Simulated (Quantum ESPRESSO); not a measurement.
# Monolayer H-WTe2: surface electronic structure, part 8 of 10

Aim: the bands that angle-resolved photoemission would see on monolayer H-WTe2, and the vacuum level. Spin–orbit coupling is left out of the bands unless a step names it.

Quantum ESPRESSO 7.5; DFT, PBEsol, plane waves, ultrasoft GBRV pseudopotentials, scalar-relativistic.

So far. Step 2 (The crystal that the slab is cut from): At this level the gap is 0.94 eV on the k-mesh of the self-consistent run, which can miss the band edges.

### 9. Maps in the surface zone

The bands are solved at chosen points on the fixed potential, and their plane-wave coefficients give each state's share by layer.

The input, bands.in:

```
&control
  calculation = 'bands'
  prefix = 'pes'
  outdir = './tmp'
  pseudo_dir = './pp'
  verbosity = 'high'
/
&system
  ibrav = 0
  nat = 3
  ntyp = 2
  ecutwfc = 40.0
  ecutrho = 200.0
  occupations = 'smearing'
  nbnd = 21
  smearing = 'fd'
  degauss = 0.00147
/
&electrons
  conv_thr = 1.8e-08
  mixing_beta = 0.3
  electron_maxstep = 120
  mixing_mode = 'local-TF'
  diago_full_acc = .true.
/
ATOMIC_SPECIES
Te 127.6000 te_pbesol_v1.uspp.F.UPF
W 183.8400 w_pbesol_v1.2.uspp.F.UPF
CELL_PARAMETERS angstrom
 3.452810450 0.000000000 0.000000000
 -1.726405220 2.990221560 0.000000000
 0.000000000 0.000000000 18.587538120
ATOMIC_POSITIONS crystal
Te 0.666666670 0.333333330 0.598621090
W 0.333333330 0.666666670 0.500000000
Te 0.666666670 0.333333330 0.401378910
K_POINTS crystal
171
 0.30594130 -0.25404310 0.00000000 1
 0.36377950 -0.28296220 0.00000000 1
 0.42161770 -0.31188140 0.00000000 1
 0.47945600 -0.34080050 0.00000000 1
 -0.46270580 -0.36971960 0.00000000 1
 -0.40486760 -0.39863870 0.00000000 1
 ! [... 163 more points ...]
 -0.05783820 0.02891910 0.00000000 1
 0.00000000 0.00000000 0.00000000 1
```

Command:

```sh
OMP_NUM_THREADS=1 mpirun -n 4 pw.x -nk 4 -in bands.in > bands.out
```

Output:

```text
[banner, memory and clock lines left out]
Program PWSCF v.7.5 starts

          URL

     Atomic positions and unit cell read from directory:
     ./tmp/pes.save/

     Message from routine setup:
     using ibrav=0 with symmetry is DISCOURAGED, use correct ibrav instead

     G-vector sticks info

     bravais-lattice index     =            0
     lattice parameter (alat)  =       6.5249  a.u.
     unit-cell volume          =    1295.0740 (a.u.)^3
     number of atoms/cell      =            3
     number of atomic types    =            2
     number of electrons       =        26.00
     number of Kohn-Sham states=           21
     kinetic-energy cutoff     =      40.0000  Ry
     charge density cutoff     =     200.0000  Ry
     Exchange-correlation= SLA  PW   PSX  PSC
                           (   1   4  10   8   0   0   0)

     celldm(1)=   6.524866  celldm(2)=   0.000000  celldm(3)=   0.000000
     celldm(4)=   0.000000  celldm(5)=   0.000000  celldm(6)=   0.000000

     crystal axes: (cart. coord. in units of alat)
               a(1) = (   1.000000   0.000000   0.000000 )
               a(2) = (  -0.500000   0.866025   0.000000 )
               a(3) = (   0.000000   0.000000   5.383307 )

     reciprocal axes: (cart. coord. in units 2 pi/alat)
               b(1) = (  1.000000  0.577350 -0.000000 )
               b(2) = (  0.000000  1.154701  0.000000 )
               b(3) = (  0.000000 -0.000000  0.185759 )

     PseudoPot. # 1 for Te read from file:
     ./pp/te_pbesol_v1.uspp.F.UPF
     Pseudo is Ultrasoft + core correction, Zval =  6.0
     Generated by new atomic code, or converted to UPF format
     Using radial grid of  891 points,  5 beta functions with:
                l(1) =   0
                l(2) =   0
                l(3) =   1
                l(4) =   1
                l(5) =   2
     Q(r) pseudized with  6 coefficients,  rinner =    1.800   1.800   1.800
                                                       1.800   1.800

     PseudoPot. # 2 for W  read from file:
     ./pp/w_pbesol_v1.2.uspp.F.UPF
     Pseudo is Ultrasoft + core correction, Zval = 14.0
     Generated by new atomic code, or converted to UPF format
     Using radial grid of  923 points,  8 beta functions with:
                l(1) =   0
                l(2) =   0
                l(3) =   0
                l(4) =   1
                l(5) =   1
                l(6) =   2
                l(7) =   2
                l(8) =   3
     Q(r) pseudized with  6 coefficients,  rinner =    1.350   1.350   1.350
                                                       1.350   1.350   1.350
                                                       1.350

     atomic species   valence    mass     pseudopotential
     Te                6.00   127.60000     Te( 1.00)
     W                14.00   183.84000     W ( 1.00)

     12 Sym. Ops. (no inversion) found

                                    s                        frac. trans.

      isym =  1     identity

 cryst.   s( 1) = (     1          0          0      )
                  (     0          1          0      )
                  (     0          0          1      )

 cart.    s( 1) = (  1.0000000  0.0000000  0.0000000 )
                  (  0.0000000  1.0000000  0.0000000 )
                  (  0.0000000  0.0000000  1.0000000 )

      isym =  2     180 deg rotation - cart. axis [0,1,0]

 cryst.   s( 2) = (    -1          0          0      )
                  (     1          1          0      )
                  (     0          0         -1      )

 cart.    s( 2) = ( -1.0000000  0.0000000  0.0000000 )
                  (  0.0000000  1.0000000  0.0000000 )
                  (  0.0000000  0.0000000 -1.0000000 )

      isym =  3     120 deg rotation - cryst. axis [0,0,1]

 cryst.   s( 3) = (     0          1          0      )
                  (    -1         -1          0      )
                  (     0          0          1      )

 cart.    s( 3) = ( -0.5000000 -0.8660254  0.0000000 )
                  (  0.8660254 -0.5000000  0.0000000 )
                  (  0.0000000  0.0000000  1.0000000 )

      isym =  4     120 deg rotation - cryst. axis [0,0,-1]

 cryst.   s( 4) = (    -1         -1          0      )
                  (     1          0          0      )
                  (     0          0          1      )

 cart.    s( 4) = ( -0.5000000  0.8660254  0.0000000 )
                  ( -0.8660254 -0.5000000  0.0000000 )
                  (  0.0000000  0.0000000  1.0000000 )

      isym =  5     180 deg rotation - cryst. axis [1,-1,0]

 cryst.   s( 5) = (     0         -1          0      )
[...]
cart.    s( 5) = (  0.5000000 -0.8660254  0.0000000 )
[...]
isym =  6     180 deg rotation - cryst. axis [2,1,0]

 cryst.   s( 6) = (     1          1          0      )
[...]
cart.    s( 6) = (  0.5000000  0.8660254  0.0000000 )
[...]
isym =  7     inv. 180 deg rotation - cart. axis [0,0,1]

 cryst.   s( 7) = (     1          0          0      )
[...]
cart.    s( 7) = (  1.0000000  0.0000000  0.0000000 )
[...]
isym =  8     inv. 180 deg rotation - cart. axis [1,0,0]

 cryst.   s( 8) = (    -1          0          0      )
[...]
cart.    s( 8) = ( -1.0000000  0.0000000  0.0000000 )
[...]
isym =  9     inv.  60 deg rotation - cryst. axis [0,0,1]

 cryst.   s( 9) = (    -1         -1          0      )
[...]
cart.    s( 9) = ( -0.5000000  0.8660254  0.0000000 )
[...]
isym = 10     inv.  60 deg rotation - cryst. axis [0,0,-1]

 cryst.   s(10) = (     0          1          0      )
[...]
cart.    s(10) = ( -0.5000000 -0.8660254  0.0000000 )
[...]
isym = 11     inv. 180 deg rotation - cryst. axis [0,1,0]

 cryst.   s(11) = (     1          1          0      )
                  (     0         -1          0      )
                  (     0          0          1      )

 cart.    s(11) = (  0.5000000  0.8660254  0.0000000 )
                  (  0.8660254 -0.5000000  0.0000000 )
                  (  0.0000000  0.0000000  1.0000000 )

      isym = 12     inv. 180 deg rotation - cryst. axis [1,1,0]

 cryst.   s(12) = (     0         -1          0      )
                  (    -1          0          0      )
                  (     0          0          1      )

 cart.    s(12) = (  0.5000000 -0.8660254  0.0000000 )
                  ( -0.8660254 -0.5000000  0.0000000 )
                  (  0.0000000  0.0000000  1.0000000 )

   Cartesian axes

     site n.     atom                  positions (alat units)
[...]
Computing kpt #:    38  of    43 on this pool

     Computing kpt #:    39  of    43 on this pool

     Computing kpt #:    40  of    43 on this pool

     Computing kpt #:    41  of    43 on this pool

     Computing kpt #:    42  of    43 on this pool

     Computing kpt #:    43  of    43 on this pool

     ethr =  6.92E-11,  avg # of iterations = 52.0

     End of band structure calculation

          k = 0.3059-0.1167 0.0000 (  5540 PWs)   bands (ev):

   -72.7058 -36.9555 -36.9272 -36.8671 -11.0443 -10.2860  -3.5931  -2.8699
    -2.4322  -0.9907  -0.3053  -0.1330   0.4388   2.6280   3.3901   3.7254
     5.1198   6.2095   6.7968   6.9480   7.5774

          k = 0.3638-0.1167 0.0000 (  5537 PWs)   bands (ev):

   -72.7051 -36.9517 -36.9440 -36.8740 -10.6798 -10.0508  -3.7233  -2.9610
    -2.8556  -1.3261  -0.4188  -0.3842   0.6313   2.5871   3.2980   3.8345
     5.0720   6.4372   6.8184   7.1716   7.6899

          k = 0.4216-0.1167 0.0000 (  5529 PWs)   bands (ev):

   -72.7045 -36.9570 -36.9484 -36.8817 -10.3081  -9.8165  -4.1324  -3.2635
    -2.7473  -1.5689  -0.7223  -0.4981   0.7322   2.6530   3.3448   3.8999
     5.0126   5.9885   7.1230   7.5099   8.1162

          k = 0.4795-0.1167 0.0000 (  5526 PWs)   bands (ev):

   -72.7040 -36.9653 -36.9457 -36.8901  -9.9694  -9.6082  -4.4718  -3.5965
    -2.5676  -1.7394  -1.0427  -0.6344   0.7782   2.8598   3.4223   3.8447
     5.0599   5.4224   7.6082   7.8060   8.5438

          k =-0.4627-0.6941 0.0000 (  5526 PWs)   bands (ev):

   -72.7036 -36.9681 -36.9439 -36.8987  -9.7133  -9.4525  -4.6465  -3.8077
    -2.4864  -1.8720  -1.3771  -0.7542   0.8477   2.9960   3.5866   3.6708
     4.9928   5.2381   7.8909   8.0136   8.4141

          k =-0.4049-0.6941 0.0000 (  5522 PWs)   bands (ev):

   -72.7035 -36.9660 -36.9429 -36.9066  -9.5815  -9.3695  -4.6216  -3.8743
    -2.4993  -1.9985  -1.6908  -0.8121   0.9270   2.9310   3.4632   3.8182
     4.8569   5.4520   7.5187   8.1018   8.7932

          k =-0.3470-0.6941 0.0000 (  5515 PWs)   bands (ev):

   -72.7034 -36.9611 -36.9428 -36.9121  -9.5799  -9.3623  -4.4382  -3.8095
    -2.5526  -2.1198  -1.9368  -0.7900   0.9455   2.8607   3.2994   3.7958
     5.1679   5.5869   7.1687   8.1387   8.7388

          k =-0.2892-0.6941 0.0000 (  5531 PWs)   bands (ev):

   -72.7036 -36.9575 -36.9433 -36.9127  -9.6740  -9.4154  -4.2449  -3.6707
    -2.5250  -2.1897  -2.0821  -0.7131   0.8906   2.8522   3.2384   3.6437
     5.5694   5.6255   7.0333   8.1549   8.4284

          k =-0.2314-0.6941 0.0000 (  5527 PWs)   bands (ev):

[...]
5.4108   5.8025   7.3454   8.0871   8.1278

          k =-0.1735 0.4606 0.0000 (  5524 PWs)   bands (ev):

[...]
5.1836   5.6994   7.6351   7.9146   8.2398

          k =-0.1157 0.4606 0.0000 (  5523 PWs)   bands (ev):

[...]
4.9950   5.5029   7.4113   7.6526   8.4443

          k =-0.0578 0.4606 0.0000 (  5523 PWs)   bands (ev):

[...]
5.0467   5.2814   7.1905   7.1974   8.1494

          k = 0.0000 0.4606 0.0000 (  5504 PWs)   bands (ev):

[...]
5.1691   5.2530   6.8407   7.1011   8.0014

          k = 0.3059-0.0589 0.0000 (  5543 PWs)   bands (ev):

[...]
5.0445   6.1979   6.7265   7.1040   7.8602

          k = 0.3638-0.0589 0.0000 (  5535 PWs)   bands (ev):

[...]
5.0331   6.6141   7.1560   7.1576   7.6678

          k = 0.4216-0.0589 0.0000 (  5528 PWs)   bands (ev):

[...]
5.0630   6.5488   7.0974   7.5830   8.0639

          k = 0.4795-0.0589 0.0000 (  5532 PWs)   bands (ev):

[...]
k =-0.4627-0.6362 0.0000 (  5532 PWs)   bands (ev):

[...]
k =-0.4049-0.6362 0.0000 (  5525 PWs)   bands (ev):

[...]
k =-0.3470-0.6362 0.0000 (  5513 PWs)   bands (ev):

[...]
k =-0.2892-0.6362 0.0000 (  5530 PWs)   bands (ev):

[...]
k =-0.2314-0.6362 0.0000 (  5518 PWs)   bands (ev):

[...]
k =-0.1735-0.6362 0.0000 (  5526 PWs)   bands (ev):

[...]
k =-0.1157-0.6362 0.0000 (  5512 PWs)   bands (ev):

[...]
k =-0.0578 0.5185 0.0000 (  5499 PWs)   bands (ev):

[...]
k = 0.0000 0.5185 0.0000 (  5498 PWs)   bands (ev):

[...]
k = 0.3059-0.0010 0.0000 (  5547 PWs)   bands (ev):

[...]
k = 0.3638-0.0010 0.0000 (  5545 PWs)   bands (ev):

[...]
k = 0.4216-0.0010 0.0000 (  5531 PWs)   bands (ev):

[...]
k = 0.4795-0.0010 0.0000 (  5525 PWs)   bands (ev):

[...]
k =-0.4627-0.5784 0.0000 (  5523 PWs)   bands (ev):

[...]
k =-0.4049-0.5784 0.0000 (  5530 PWs)   bands (ev):

[...]
k =-0.3470-0.5784 0.0000 (  5506 PWs)   bands (ev):

[...]
k =-0.2892-0.5784 0.0000 (  5504 PWs)   bands (ev):

[...]
k = 0.0000 0.5763 0.0000 (  5488 PWs)   bands (ev):

[...]
k = 0.3059 0.0568 0.0000 (  5543 PWs)   bands (ev):

[...]
k = 0.3638 0.0568 0.0000 (  5533 PWs)   bands (ev):

[...]
k = 0.4216 0.0568 0.0000 (  5532 PWs)   bands (ev):

[...]
k = 0.4795 0.0568 0.0000 (  5532 PWs)   bands (ev):

[...]
k = 0.0000-0.5205 0.0000 (  5502 PWs)   bands (ev):

[...]
k =-0.3059 0.0568 0.0000 (  5543 PWs)   bands (ev):

[...]
k = 0.3059 0.1146 0.0000 (  5540 PWs)   bands (ev):

[...]
k = 0.3638 0.1146 0.0000 (  5537 PWs)   bands (ev):

[...]
k = 0.4216 0.1146 0.0000 (  5527 PWs)   bands (ev):

[...]
k = 0.4795 0.1146 0.0000 (  5522 PWs)   bands (ev):

[...]
k =-0.4627-0.4627 0.0000 (  5526 PWs)   bands (ev):

[...]
k =-0.4049-0.4627 0.0000 (  5522 PWs)   bands (ev):

[...]
k =-0.3470-0.4627 0.0000 (  5513 PWs)   bands (ev):

[...]
k =-0.2892-0.4627 0.0000 (  5529 PWs)   bands (ev):

[...]
5.5798   5.6169   7.0129   8.1580   8.4486

          k =-0.2314-0.4627 0.0000 (  5525 PWs)   bands (ev):

[...]
5.4181   5.7826   7.3351   8.0911   8.1451

          k =-0.1735-0.4627 0.0000 (  5528 PWs)   bands (ev):

[...]
5.1870   5.6739   7.6481   7.9200   8.2385

          k =-0.1157-0.4627 0.0000 (  5523 PWs)   bands (ev):

[...]
4.9937   5.4759   7.4263   7.6580   8.4621

          k =-0.0578-0.4627 0.0000 (  5519 PWs)   bands (ev):

[...]
5.0436   5.2553   7.1976   7.2025   8.1563

          k = 0.0000-0.4627 0.0000 (  5504 PWs)   bands (ev):

   -72.7043 -36.9684 -36.9473 -36.8754 -10.1739  -9.7430  -4.5738  -3.5838
    -2.7141  -1.1374  -0.8049  -0.0816   0.7654   2.9645   3.2115   4.3695
     5.1440   5.2534   6.8365   7.1115   8.0095

          k = 0.3059 0.1725 0.0000 (  5527 PWs)   bands (ev):

   -72.7055 -36.9538 -36.9365 -36.8678 -10.8895 -10.1865  -3.6360  -3.0005
    -2.6860  -0.8146  -0.6112  -0.0474   0.4416   2.6848   3.3693   3.9021
     5.1986   6.1855   6.7943   6.8982   7.5379

          k = 0.3638 0.1725 0.0000 (  5531 PWs)   bands (ev):

   -72.7049 -36.9527 -36.9505 -36.8725 -10.5464  -9.9689  -4.0056  -3.1155
    -2.9033  -1.0830  -0.6487  -0.1858   0.6295   2.7526   3.2688   4.0954
     5.1836   5.9388   6.8400   7.0560   7.7720

          k = 0.4216 0.1725 0.0000 (  5525 PWs)   bands (ev):

   -72.7044 -36.9650 -36.9476 -36.8779 -10.2081  -9.7605  -4.4415  -3.4937
    -2.7176  -1.3126  -0.6822  -0.3206   0.7515   2.8375   3.2888   4.2525
[... further rows ...]
```

Run time: 73 s. Hardware: 4 MPI ranks of Arm Neoverse V2, shared host; 4.9 min of CPU time.

A(k, E = -0.30 eV), top over kx and ky. Zero: valence-band maximum; centre [0, 0, 0]; axes [1, 0, 0], [0, 1, 0].

Ten even steps from '0' (0.02 eV⁻¹) to '9' (1.31 eV⁻¹):
```
0011332321122211232331100
0001300023357533200031000
0001300014469644100031000
0001300023358533200031000
0011332321122211232331100
0013443111000001113443100
0147631100000000011367410
0259941000000000001499520
1246620000000000000266421
1343210000000000000123431
3233100000000000000013323
0012100000000000000012100
0002100000000000000012000
0012100000000000000012100
3233100000000000000013323
1343210000000000000123431
1246620000000000000266421
0259941000000000001499520
0147631100000000011367410
0013443111000001113443100
0011332321122211232331100
0001300023358533200031000
0001300014469644100031000
0001300023357533200031000
0011332321122211232331100
```
Columns: kx (Å⁻¹) from -1.26 to 1.26; rows upwards: ky (Å⁻¹) from -1.26 to 1.26.

A(k, E = -0.80 eV), top over kx and ky. Zero: valence-band maximum; centre [0, 0, 0]; axes [1, 0, 0], [0, 1, 0].

Ten even steps from '_' (0.01 eV⁻¹) to '@' (1.66 eV⁻¹):
```
::______________________________________________::
..______________________________________________..
..______________________________________________..
..______________________________________________..
::______________________________________________::
--______________________________________________--
______________________..--..______________________
____________________..--__--..____________________
________________....----::----....________________
______________==..--****==****--..==______________
______________--..--**%%##%%**--..--______________
______________::--++**@@@@@@**++--::______________
______________..++%%%%@@%%@@%%%%++..______________
______________::--++**@@@@@@**++--::______________
______________--..--**%%##%%**--..--______________
______________==..--****==****--..==______________
________________....----::----....________________
____________________..--__--..____________________
______________________..--..______________________
--______________________________________________--
::______________________________________________::
..______________________________________________..
..______________________________________________..
..______________________________________________..
::______________________________________________::
```
Columns: kx (Å⁻¹) from -1.26 to 1.26; rows upwards: ky (Å⁻¹) from -1.26 to 1.26.

Levels are drawn here with a half width of 0.08 eV, so heights of A(k,E) don't compare between steps with other widths.

In the map at -0.30 eV the intensity peaks 1.05 Å⁻¹ from the map's centre (the map runs past the first zone), and 27 % of the points pass 30 % of that peak; the grid step of 0.11 Å⁻¹ is coarse against sharp contours.

[end of part 8 of 10]

[Logs are printed without paths, hosts, clocks, repeated set-up lines and the standing remarks that a program may print on its own settings, such as how far it seeks lower states.]

[Hosts, paths, dates, database ids (printed as entryN), source tags and the programs' standing remarks are cut or masked in the printed files.]

[Maps of the electrostatic potential energy from the unnamed code leave out the sawtooth potential of an applied field or a dipole correction, so their vacuum need not be flat; work functions include it.]
